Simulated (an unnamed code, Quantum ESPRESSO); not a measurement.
# BeSe: heat capacity C_V against temperature, fitted and tested on a withheld row

The database entry behind the starting cell differs from later determinations by our own check (about 1.3 % short), so it need not match the best structure at ambient conditions.

System: BeSe, 1 Be and 1 Se in the cell, space group F-43m. Cell as run: a = 3.595, b = 3.595, c = 3.595 Å, angles 60.0, 60.0, 60.0°, 2 atoms.

Method: DFT LDA, scalar-relativistic, plane waves, GBRV ultrasoft pseudopotentials (Quantum ESPRESSO 7.5). Settings shared by all rows: cutoff 45 Ry, 8×8×8 k-mesh, fixed occupations, 4×4×4 q-mesh, acoustic sum rule “simple”, DOS mesh 15×15×15. QE GBRV and the unnamed code, PAW differ by 1.6 cm⁻¹ in the root mean square and by 2.7 cm⁻¹ at most, 0.4 % of the highest mode compared (acoustic modes at Γ left out; ph.x's values are those before the sum rule); the two use different potentials, and the cell was not relaxed for the second set. These are harmonic frequencies at zero temperature: anharmonic shifts and linewidths and thermal expansion are left out. The unnamed code's log warns that force constants on this k mesh are to be taken as unconverged, an error that the frequencies of both programs share.

Harmonic thermodynamic functions per atom, summed over the density of states scaled to three modes an atom; melting is ignored.

Results; the value marked ? is withheld:

```
temperature (K)  heat capacity C_V (J/mol-atom/K)
              0                              0.00
             50                              3.73
            100                              8.99
            200                             15.58
            300                             19.47
            400                             21.50
            500                             22.61
            600                             23.27
            700                             23.69
            800                                 ?
            900                             24.17
           1000                             24.31
```

Q: Fit the rows given and predict the heat capacity C_V at temperature = 800 K.

**Law.** At high temperature the harmonic heat capacity approaches 3R as C_V = 3R (1 − Θ²/20T² + b/T⁴), a parabola in 1/T², with Θ the second-moment Debye temperature. Only rows above 0.85 × 3R are used. In symbols, C_V = c0 + c1 w + c2 w², w = 10⁴/T², with heat capacity C_V in J/mol-atom/K.

**Fit.** Least squares on 6 rows gives c0 = 24.9349, c1 = -63.8543 and c2 = 142.402.

```
temperature (K)         w  computed     fit  computed − fit
            400    0.0625     21.50  21.500           0.000
            500      0.04     22.61  22.609           0.001
            600  0.027778     23.27  23.271          -0.001
            700  0.020408     23.69  23.691          -0.001
            900  0.012346     24.17  24.168           0.002
           1000      0.01     24.31  24.311          -0.001
```

The intercept, 24.93, stands against 3R = 24.94 J/(mol K). From the linear term, Θ = √(−20 × 10⁴ c1 / c0) = 716 K.

**Prediction.** At temperature = 800 K, w = 0.015625, so the law predicts 23.972 J/mol-atom/K. The computed value is 23.97 J/mol-atom/K, within one unit of its last digit of the prediction. The row lies between fitted rows, so this is an interpolation. The miss is of the size of the rounding of the printed values.

Wall times in the study that this comes from, which may hold more runs than are used here (LDA, BeSe, 2 atoms, k-mesh 8×8×8, cutoff 45 Ry), on shared hosts:

| program | run | q-mesh | hardware | wall time |
| --- | --- | --- | --- | --- |
| Quantum ESPRESSO's pw.x | SCF | – | 2 MPI ranks of Arm Neoverse N1 | 13 s |
| Quantum ESPRESSO's ph.x | phonons by linear response | 4×4×4 | 2 MPI ranks of Arm Neoverse N1 | 57 min |
| Quantum ESPRESSO's matdyn.x | phonon density of states | 4×4×4 | 1 thread of Arm Neoverse N1 | 8.3 s |

Each time is that of one step. Some steps read the files of earlier runs, which need not all be listed here.

[Host names and launcher messages were left out of these logs when they were recorded.]

[Logs are printed without paths, hosts, clocks, repeated set-up lines and the standing remarks that a program may print on its own settings, such as how far it seeks lower states.]

[Hosts, paths, dates, database ids (printed as entryN), source tags and the programs' standing remarks are cut or masked in the printed files.]
